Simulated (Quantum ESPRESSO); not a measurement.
**Bands by layer and vacuum level of trilayer T-TiS2**

Aim: the bands that angle-resolved photoemission would see on trilayer T-TiS2, and the vacuum level.

Calculated with Quantum ESPRESSO 7.5; DFT, PBEsol, plane waves, ultrasoft GBRV pseudopotentials, scalar-relativistic.

The database entry behind the starting cell is an old determination (1949), so it need not match the best structure at ambient conditions.

### Step 1. The structure

Symmetry: P-3m1, No. 164, trigonal system. The conventional cell has a = 3.412 Å, b = 3.412 Å, c = 5.695 Å, α = 90.00°, β = 90.00°, γ = 120.00°. Nearest to Ti lie 6 S at 2.43 Å. Nearest to S lie 3 Ti at 2.43 Å. Farther neighbours and most contacts between anions are not listed.

As a file:

```cif
data_structure
_symmetry_space_group_name_H-M 'P 1'
_symmetry_Int_Tables_number 1
_cell_length_a 3.4120
_cell_length_b 3.4120
_cell_length_c 5.6950
_cell_angle_alpha 90.000
_cell_angle_beta 90.000
_cell_angle_gamma 120.000
_cell_volume 57.42
loop_
_atom_site_label
_atom_site_type_symbol
_atom_site_fract_x
_atom_site_fract_y
_atom_site_fract_z
_atom_site_occupancy
Ti1 Ti 0.00000 0.00000 0.00000 1
S2 S 0.66667 0.33333 0.75000 1
S3 S 0.33333 0.66667 0.25000 1
```

### Step 2. Projected DOS and spectra

projwfc.x splits the states by atom and shell, which the spectra need, since each shell has its own cross section.

File projwfc.in:

```
&projwfc
  prefix = 'pes'
  outdir = './tmp'
  filpdos = 'pes'
  ngauss = 0
  degauss = 0.00735
  DeltaE = 0.05
  Emin = -22.28
  Emax = 19.72
/
```

Command:

```bash
$ OMP_NUM_THREADS=1 mpirun -n 4 projwfc.x -nk 4 -in projwfc.in > projwfc.out
```

Log:

```text
Program PROJWFC v.7.5 starts

     This program is part of the open-source Quantum ESPRESSO suite
     for quantum simulation of materials; please cite
         "P. Giannozzi et al., J. Phys.:Condens. Matter 21 395502 (2009);
         "P. Giannozzi et al., J. Phys.:Condens. Matter 29 465901 (2017);
         "P. Giannozzi et al., J. Chem. Phys. 152 154105 (2020);
          URL
     in publications or presentations arising from this work. More details at

     Parallel version (MPI & OpenMP), running on       4 processor cores
     Number of MPI processes:                 4
     Threads/MPI process:                     1

     MPI processes distributed on     1 nodes
     K-points division:     npool     =       4
     74190 MiB available memory on the printing compute node when the environment starts

     ./tmp/pes.save/

     IMPORTANT: XC functional enforced from input :
     Exchange-correlation= PBESOL
                           (   1   4  10   8   0   0   0)
     Any further DFT definition will be discarded
     Please, verify this is what you really want

     G-vector sticks info
     --------------------
     sticks:   dense  smooth     PW     G-vecs:    dense   smooth      PW
     Sum         583     451    151                18571    13225    2263

     Using Slab Decomposition

     Check: negative core charge=   -0.000003

     negative rho (up, down):  1.479E-03 0.000E+00

     Gaussian broadening (read from input): ngauss,degauss=   0    0.007350

     Calling projwave ....
     Subspace diagonalization in iterative solution of the eigenvalue problem:
     a serial algorithm will be used

  Problem Sizes
  natomwfc =           18
  nbnd     =           24
  nkstot   =          100
  npwx     =         1681
  nkb      =           54

     Atomic states used for projection
     (read from pseudopotential files):

     state #   1: atom   1 (Ti ), wfc  1 (l=0 m= 1)
     state #   2: atom   1 (Ti ), wfc  2 (l=1 m= 1)
     state #   3: atom   1 (Ti ), wfc  2 (l=1 m= 2)
     state #   4: atom   1 (Ti ), wfc  2 (l=1 m= 3)
     state #   5: atom   1 (Ti ), wfc  3 (l=0 m= 1)
     state #   6: atom   1 (Ti ), wfc  4 (l=2 m= 1)
     state #   7: atom   1 (Ti ), wfc  4 (l=2 m= 2)
     state #   8: atom   1 (Ti ), wfc  4 (l=2 m= 3)
     state #   9: atom   1 (Ti ), wfc  4 (l=2 m= 4)
     state #  10: atom   1 (Ti ), wfc  4 (l=2 m= 5)
     state #  11: atom   2 (S  ), wfc  1 (l=0 m= 1)
     state #  12: atom   2 (S  ), wfc  2 (l=1 m= 1)
     state #  13: atom   2 (S  ), wfc  2 (l=1 m= 2)
     state #  14: atom   2 (S  ), wfc  2 (l=1 m= 3)
     state #  15: atom   3 (S  ), wfc  1 (l=0 m= 1)
     state #  16: atom   3 (S  ), wfc  2 (l=1 m= 1)
     state #  17: atom   3 (S  ), wfc  2 (l=1 m= 2)
     state #  18: atom   3 (S  ), wfc  2 (l=1 m= 3)

 k =   0.0000000000  0.0000000000  0.0000000000
==== e(   1) =   -49.65699 eV ====
     psi = 0.980*[#   1]+0.006*[#  12]+0.006*[#  16]+0.003*[#   5]+0.002*[#  11]
          +0.002*[#  15]
    |psi|^2 = 1.000
==== e(   2) =   -25.99206 eV ====
     psi = 0.989*[#   2]+0.004*[#  11]+0.004*[#  15]+0.001*[#  12]+0.001*[#  16]

    |psi|^2 = 0.999
==== e(   3) =   -25.94597 eV ====
     psi = 0.498*[#   3]+0.498*[#   4]
    |psi|^2 = 0.999
==== e(   4) =   -25.94597 eV ====
     psi = 0.498*[#   3]+0.498*[#   4]
    |psi|^2 = 0.999
==== e(   5) =    -6.01900 eV ====
     psi = 0.342*[#   5]+0.325*[#  11]+0.325*[#  15]+0.008*[#   1]
    |psi|^2 = 1.000
==== e(   6) =    -4.31143 eV ====
     psi = 0.492*[#  11]+0.492*[#  15]+0.009*[#   2]+0.002*[#  12]+0.002*[#  16]

    |psi|^2 = 0.996
==== e(   7) =     2.34571 eV ====
     psi = 0.390*[#  12]+0.390*[#  16]+0.117*[#   6]+0.045*[#   5]+0.021*[#  11]
          +0.021*[#  15]+0.010*[#   1]
    |psi|^2 = 0.994
==== e(   8) =     4.96631 eV ====
     psi = 0.170*[#   9]+0.170*[#  10]+0.130*[#  13]+0.130*[#  14]+0.130*[#  17]
          +0.130*[#  18]+0.062*[#   7]+0.062*[#   8]
    |psi|^2 = 0.984
==== e(   9) =     4.96631 eV ====
     psi = 0.170*[#   9]+0.170*[#  10]+0.130*[#  13]+0.130*[#  14]+0.130*[#  17]
          +0.130*[#  18]+0.062*[#   7]+0.062*[#   8]
    |psi|^2 = 0.984
==== e(  10) =     7.72110 eV ====
     psi = 0.492*[#  12]+0.492*[#  16]+0.002*[#   2]+0.002*[#  11]+0.002*[#  15]

    |psi|^2 = 0.990
==== e(  11) =     7.82123 eV ====
     psi = 0.247*[#  13]+0.247*[#  14]+0.247*[#  17]+0.247*[#  18]+0.001*[#   3]
          +0.001*[#   4]
    |psi|^2 = 0.991
==== e(  12) =     7.82123 eV ====
     psi = 0.247*[#  13]+0.247*[#  14]+0.247*[#  17]+0.247*[#  18]+0.001*[#   3]
          +0.001*[#   4]
    |psi|^2 = 0.991
==== e(  13) =     8.20322 eV ====
     psi = 0.323*[#   7]+0.323*[#   8]+0.154*[#   9]+0.154*[#  10]
    |psi|^2 = 0.957
==== e(  14) =     8.20322 eV ====
     psi = 0.323*[#   7]+0.323*[#   8]+0.154*[#   9]+0.154*[#  10]
    |psi|^2 = 0.957
==== e(  15) =     8.60528 eV ====
     psi = 0.830*[#   6]+0.058*[#  12]+0.058*[#  16]+0.004*[#   5]+0.001*[#  11]
          +0.001*[#  15]+0.001*[#   1]
    |psi|^2 = 0.953
==== e(  16) =    11.19734 eV ====
     psi = 0.156*[#   9]+0.156*[#  10]+0.118*[#  13]+0.118*[#  14]+0.118*[#  17]
          +0.118*[#  18]+0.091*[#   7]+0.091*[#   8]
    |psi|^2 = 0.968
[...]
psi = 0.156*[#   9]+0.156*[#  10]+0.118*[#  13]+0.118*[#  14]+0.118*[#  17]
          +0.118*[#  18]+0.091*[#   7]+0.091*[#   8]
[...]
psi = 0.003*[#  12]+0.003*[#  16]+0.002*[#  11]+0.002*[#  15]
[...]
psi = 0.544*[#   5]+0.136*[#  11]+0.136*[#  15]+0.039*[#  12]+0.039*[#  16]
          +0.001*[#   6]
[...]
psi = 0.048*[#   6]
[...]
psi = 0.017*[#   7]+0.017*[#   8]+0.004*[#   9]+0.004*[#  10]
[...]
psi = 0.017*[#   7]+0.017*[#   8]+0.004*[#   9]+0.004*[#  10]
[...]
k =   0.0000000000  0.0000000000  0.0998536728
[...]
psi = 0.979*[#   1]+0.007*[#  12]+0.007*[#  16]+0.003*[#   5]+0.002*[#  11]
          +0.002*[#  15]
[...]
psi = 0.989*[#   2]+0.004*[#  11]+0.004*[#  15]+0.001*[#  12]+0.001*[#  16]

[...]
psi = 0.498*[#   3]+0.498*[#   4]
[...]
psi = 0.498*[#   3]+0.498*[#   4]
[...]
psi = 0.333*[#   5]+0.326*[#  11]+0.326*[#  15]+0.008*[#   1]+0.003*[#  12]
          +0.003*[#  16]
[...]
+0.005*[#   5]
[...]
+0.029*[#  15]+0.010*[#   1]
[...]
+0.129*[#  18]+0.063*[#   7]+0.063*[#   8]
[...]
+0.129*[#  18]+0.063*[#   7]+0.063*[#   8]
[...]
psi = 0.010*[#   7]+0.010*[#   8]+0.008*[#   9]+0.008*[#  10]
[...]
k =   0.0000000000  0.0962250449  0.1997073456
[...]
psi = 0.989*[#   2]+0.004*[#  11]+0.004*[#  15]
[...]
psi = 0.498*[#   3]+0.498*[#   4]
[...]
psi = 0.498*[#   3]+0.498*[#   4]
[...]
+0.024*[#   6]+0.006*[#  11]+0.006*[#  15]+0.003*[#   5]
[...]
+0.007*[#  11]+0.007*[#  15]+0.004*[#  12]+0.004*[#  16]
[...]
+0.006*[#  12]+0.006*[#  16]+0.004*[#  11]+0.004*[#  15]
[...]
+0.003*[#   7]+0.003*[#   8]+0.002*[#  11]+0.002*[#  15]
[...]
psi = 0.010*[#   7]+0.010*[#   8]+0.009*[#   9]+0.009*[#  10]
[...]
k =   0.0000000000  0.0962250449 -0.2995610184
[...]
psi = 0.989*[#   2]+0.004*[#  11]+0.004*[#  15]
[...]
psi = 0.498*[#   3]+0.498*[#   4]
[...]
psi = 0.498*[#   3]+0.498*[#   4]
[...]
+0.005*[#  11]+0.005*[#  15]+0.004*[#  12]+0.004*[#  16]
[...]
+0.003*[#  13]+0.003*[#  14]+0.003*[#  17]+0.003*[#  18]
[...]
psi = 0.002*[#  13]+0.002*[#  14]+0.002*[#  17]+0.002*[#  18]
[...]
psi = 0.009*[#   7]+0.009*[#   8]+0.009*[#   9]+0.009*[#  10]
[...]
k =   0.0000000000  0.1924500897  0.0000000000
[...]
psi = 0.485*[#   3]+0.485*[#   4]+0.022*[#   2]+0.002*[#   5]
[...]
psi = 0.498*[#   3]+0.498*[#   4]
[...]
+0.018*[#  15]+0.008*[#   1]+0.001*[#   3]+0.001*[#   4]
[...]
+0.010*[#  18]+0.010*[#   5]+0.006*[#  11]+0.006*[#  15]
[...]
psi = 0.002*[#  13]+0.002*[#  14]+0.002*[#  17]+0.002*[#  18]
[...]
psi = 0.029*[#   6]+0.006*[#   5]
[...]
k =   0.0000000000  0.1924500897  0.0998536728
[...]
psi = 0.498*[#   3]+0.498*[#   4]
[...]
psi = 0.001*[#   7]+0.001*[#   8]
[...]
k =   0.0000000000  0.1924500897  0.1997073456
[...]
psi = 0.498*[#   3]+0.498*[#   4]
[...]
psi = 0.001*[#   7]+0.001*[#   8]
[...]
psi = 0.031*[#   6]+0.006*[#   9]+0.006*[#  10]
[...]
psi = 0.012*[#   9]+0.012*[#  10]+0.003*[#   7]+0.003*[#   8]
[...]
k =   0.0000000000  0.1924500897 -0.2995610184
[...]
psi = 0.498*[#   3]+0.498*[#   4]
[...]
k =   0.0000000000  0.2886751346  0.0000000000
[...]
psi = 0.015*[#   6]+0.003*[#   9]+0.003*[#  10]
[...]
k =   0.0000000000  0.2886751346  0.0998536728
[...]
k =   0.0000000000  0.2886751346  0.1997073456
[...]
k =   0.0000000000  0.2886751346 -0.2995610184
[...]
psi = 0.002*[#   5]+0.001*[#   7]+0.001*[#   8]
[...]
k =   0.0000000000  0.3849001794  0.0000000000
[...]
k =   0.0000000000  0.3849001794  0.0998536728
[...]
k =   0.0000000000  0.3849001794  0.1997073456
[...]
k =   0.0000000000  0.3849001794 -0.2995610184
[...]
psi = 0.194*[#   6]+0.148*[#   7]+0.148*[#   8]+0.141*[#   9]+0.141*[#  1
[... cut ...]
e(  21) =    17.15693 eV ====
[...]
psi = 0.002*[#   9]+0.002*[#  10]
[...]
k =   0.0000000000  0.4811252243 -0.0998536728
[...]
+0.002*[#  18]
[...]
+0.001*[#   1]
[...]
+0.001*[#   1]
[...]
+0.002*[#   5]
[...]
+0.001*[#   8]
[...]
psi = 0.004*[#   5]+0.001*[#   9]+0.001*[#  10]
[...]
k =   0.0000000000  0.4811252243 -0.1997073456
[...]
+0.002*[#  18]
[...]
+0.001*[#   3]+0.001*[#   4]
[...]
+0.100*[#  18]+0.024*[#   9]+0.024*[#  10]
[...]
+0.002*[#  15]+0.001*[#  12]+0.001*[#  16]
[...]
+0.004*[#  10]+0.001*[#   1]
[...]
+0.002*[#   8]
[...]
psi = 0.003*[#   7]+0.003*[#   8]+0.002*[#   9]+0.002*[#  10]
[...]
k =  -0.0833333333  0.2405626121 -0.0998536728
[...]
+0.002*[#  16]+0.001*[#  11]+0.001*[#  15]
[...]
+0.001*[#  17]+0.001*[#  18]
[...]
+0.002*[#   3]+0.002*[#   4]
[...]
+0.002*[#   3]+0.002*[#   4]
[...]
+0.001*[#   1]
[...]
+0.021*[#   7]+0.021*[#   8]+0.003*[#   1]
[...]
+0.009*[#  16]+0.002*[#   5]+0.002*[#  11]+0.002*[#  15]
[...]
+0.033*[#  16]+0.002*[#  11]+0.002*[#  15]+0.001*[#   5]
[...]
+0.005*[#   6]+0.004*[#  11]+0.004*[#  15]
[...]
+0.011*[#   6]+0.010*[#  11]+0.010*[#  15]+0.001*[#   5]
[...]
+0.005*[#  18]+0.002*[#  12]+0.002*[#  16]
[...]
+0.008*[#  14]+0.008*[#  16]+0.008*[#  17]+0.008*[#  18]+0.006*[#   6]
          +0.005*[#   9]+0.005*[#  10]
[...]
+0.008*[#  13]+0.008*[#  14]+0.008*[#  17]+0.008*[#  18]+0.007*[#   6]
          +0.004*[#   7]+0.004*[#   8]+0.002*[#   9]+0.002*[#  10]+0.001*[#   1]

[...]
+0.008*[#  17]+0.008*[#  18]+0.008*[#  12]+0.008*[#  16]+0.005*[#   7]
          +0.005*[#   8]+0.003*[#   6]+0.003*[#   9]+0.003*[#  10]
[...]
psi = 0.017*[#   5]+0.005*[#   7]+0.005*[#   8]+0.003*[#   9]+0.003*[#  10]
          +0.002*[#  11]+0.002*[#  12]+0.002*[#  15]+0.002*[#  16]+0.002*[#  13]
          +0.002*[#  14]+0.002*[#  17]+0.002*[#  18]
    |psi|^2 = 0.048
==== e(  24) =    19.31582 eV ====
     psi = 0.006*[#   9]+0.006*[#  10]+0.003*[#   6]+0.001*[#   5]
    |psi|^2 = 0.022

 k =  -0.0833333333  0.2405626121 -0.1997073456
==== e(   1) =   -49.65199 eV ====
     psi = 0.980*[#   1]+0.005*[#  12]+0.005*[#  16]+0.002*[#  13]+0.002*[#  14]
          +0.002*[#  17]+0.002*[#  18]+0.001*[#  11]+0.001*[#  15]
    |psi|^2 = 1.000
==== e(   2) =   -25.99842 eV ====
     psi = 0.493*[#   3]+0.493*[#   4]+0.003*[#   2]+0.002*[#   5]+0.002*[#  12]
          +0.002*[#  16]+0.001*[#  11]+0.001*[#  15]
    |psi|^2 = 0.999
==== e(   3) =   -25.98151 eV ====
     psi = 0.983*[#   2]+0.003*[#   3]+0.003*[#   4]+0.002*[#  11]+0.002*[#  15]
          +0.001*[#  13]+0.001*[#  14]+0.001*[#  17]+0.001*[#  18]
    |psi|^2 = 0.999
==== e(   4) =   -25.95982 eV ====
     psi = 0.496*[#   3]+0.496*[#   4]+0.003*[#   2]+0.001*[#  13]+0.001*[#  14]
          +0.001*[#  17]+0.001*[#  18]
    |psi|^2 = 0.999
==== e(   5) =    -5.24759 eV ====
     psi = 0.361*[#  11]+0.361*[#  15]+0.230*[#   5]+0.009*[#  12]+0.009*[#  16]
          +0.005*[#   1]+0.004*[#  13]+0.004*[#  14]+0.004*[#  17]+0.004*[#  18]
          +0.002*[#   3]+0.002*[#   4]
    |psi|^2 = 0.999
==== e(   6) =    -4.53332 eV ====
     psi = 0.461*[#  11]+0.461*[#  15]+0.012*[#   5]+0.011*[#   7]+0.011*[#   8]
          +0.006*[#  12]+0.006*[#  16]+0.005*[#   2]+0.004*[#   9]+0.004*[#  10]
          +0.003*[#  13]+0.003*[#  14]+0.003*[#  17]+0.003*[#  18]
    |psi|^2 = 0.998
==== e(   7) =     3.46603 eV ====
     psi = 0.257*[#  12]+0.257*[#  16]+0.061*[#  13]+0.061*[#  14]+0.061*[#  17]
          +0.061*[#  18]+0.050*[#   9]+0.050*[#  10]+0.048*[#   6]+0.021*[#   5]
          +0.015*[#   7]+0.015*[#   8]+0.014*[#  11]+0.014*[#  15]
```

Elapsed: 1.4 s, on 4 MPI ranks of Arm Neoverse V1, shared host.

This step gave:

| Item | Value |
| --- | --- |
| zero of energy | Fermi level |
| share of occupied states in no projected shell | 0.0119 of the occupied states in the window |
| DOS at the Fermi level | 0.5229 states/eV/cell |

The DOS has structure finer than the step of the table below, so its rows give means over 1 eV, whole bins alone (the curve runs from -15.4 to 10.8 eV). Peaks (eV: height): total -11.9: 6.51, -4.3: 4.17, -2.7: 7.83, 1.6: 6.41; S 3p -4.3: 3.37, -2.7: 5.13, -1.4: 2.69, 3.3: 1.37; Ti 3d -2.7: 2.44, 0.7: 2.50, 1.6: 5.5, 3.2: 2.25; S 3s -11.9: 6.01; Ti 4s 6.9: 0.340, 7.3: 0.382, 7.9: 0.389, 8.4: 0.489.

* holds the states left over by the projection beside any projected weight of its own. Table of DOS by E, zero at the Fermi level; means over each step; values in states/eV/cell:

| E (eV) | total | S 3p | Ti 3d | S 3s | Ti 4s | Ti 4p* |
| --- | --- | --- | --- | --- | --- | --- |
| -14 | 0.0694 | 8.3e-4 | 1.8e-5 | 0.0462 | 0.0223 | 7.4e-5 |
| -13 | 0.805 | 0.0252 | 0.00435 | 0.604 | 0.168 | 0.00363 |
| -12 | 3.13 | 0.0545 | 0.125 | 2.84 | 0.0809 | 0.0202 |
| -11 | 8.3e-5 | 0 | 0 | 7.8e-5 | 0 | 0 |
| -10 | 0 | 0 | 0 | 0 | 0 | 0 |
| -9 | 0 | 0 | 0 | 0 | 0 | 0 |
| -8 | 0 | 0 | 0 | 0 | 0 | 0 |
| -7 | 0 | 0 | 0 | 0 | 0 | 0 |
| -6 | 0.00199 | 0.00146 | 2.4e-4 | 2.9e-5 | 2.5e-4 | 1.4e-5 |
| -5 | 1.34 | 1.01 | 0.166 | 0.0271 | 0.116 | 0.0182 |
| -4 | 2.48 | 1.94 | 0.331 | 0.0699 | 0.0915 | 0.0468 |
| -3 | 3.81 | 2.64 | 1.00 | 0.0529 | 0.0468 | 0.0736 |
| -2 | 2.57 | 2.01 | 0.431 | 0.0488 | 0.0220 | 0.0539 |
| -1 | 1.59 | 1.31 | 0.224 | 0.0166 | 0.00374 | 0.0315 |
| 0 | 0.868 | 0.280 | 0.527 | 0.00872 | 0.00619 | 0.0459 |
| 1 | 2.64 | 0.432 | 2.08 | 0.0125 | 0.0117 | 0.103 |
| 2 | 2.71 | 0.348 | 2.28 | 0.00618 | 0.0223 | 0.0469 |
| 3 | 2.41 | 0.787 | 1.44 | 0.0425 | 0.00425 | 0.130 |
| 4 | 1.59 | 0.523 | 0.960 | 0.0404 | 0.00820 | 0.0603 |
| 5 | 0.00494 | 1.4e-4 | 1.3e-4 | 3.3e-5 | 1.5e-4 | 0.00449 |
| 6 | 0.373 | 0.0123 | 0.00832 | 0.00256 | 0.0204 | 0.329 |
| 7 | 1.70 | 0.101 | 0.0367 | 0.0281 | 0.260 | 1.27 |
| 8 | 2.26 | 0.128 | 0.0573 | 0.0546 | 0.340 | 1.68 |
| 9 | 2.54 | 0.0901 | 0.0637 | 0.0217 | 0.179 | 2.18 |
| 10 | 2.69 | 0.0670 | 0.0564 | 0.0151 | 0.135 | 2.41 |

The spectra weight each projected shell by its atomic cross section (Dirac–Hartree–Slater) and angular factor, for linear light with the analyser at 0° from the polarisation. Broadening, on top of any smearing of the DOS itself: a Gaussian of 0.2 eV and a Lorentzian of 0.2 eV plus 0.03 times the binding energy (full widths), Fermi edge at 20 K. Curves are cut 10 eV under the photon energy, above any shell that the free atom's threshold puts out of reach, or at the lower edge of the window: 10.9 eV at 21.2 eV, 15.5 eV at 100 eV, 15.5 eV at 900 eV, 15.5 eV at 1486.7 eV and 15.5 eV at 5414.7 eV. Dipole terms alone, which is rough above 3 keV; no background, satellites or final-state effects.

Share of each shell in the spectrum's area (%), by photon energy:

```
shell  21.2 eV  100 eV  900 eV  1486.7 eV  5414.7 eV
Ti 4s      0.2     0.6     1.7        2.3        3.8
Ti 3d     18.8    33.5     4.5        2.2        0.3
 S 3s      0.0    20.3    53.3       65.6       86.9
 S 3p     80.9    45.5    40.3       29.7        9.0
```

The DOS rests on a finite mesh, so a small value at the Fermi level is uncertain. At the Fermi level the DOS is 0.52 states/eV a cell, and on the broadened curves Ti 3d holds 47 % of the total there.

[end of part 1 of 5]

[Logs are printed without paths, hosts, clocks, repeated set-up lines and the standing remarks that a program may print on its own settings, such as how far it seeks lower states.]

[Hosts, paths, dates, database ids (printed as entryN), source tags and the programs' standing remarks are cut or masked in the printed files.]

[Maps of the electrostatic potential energy from the unnamed code leave out the sawtooth potential of an applied field or a dipole correction, so their vacuum need not be flat; work functions include it.]
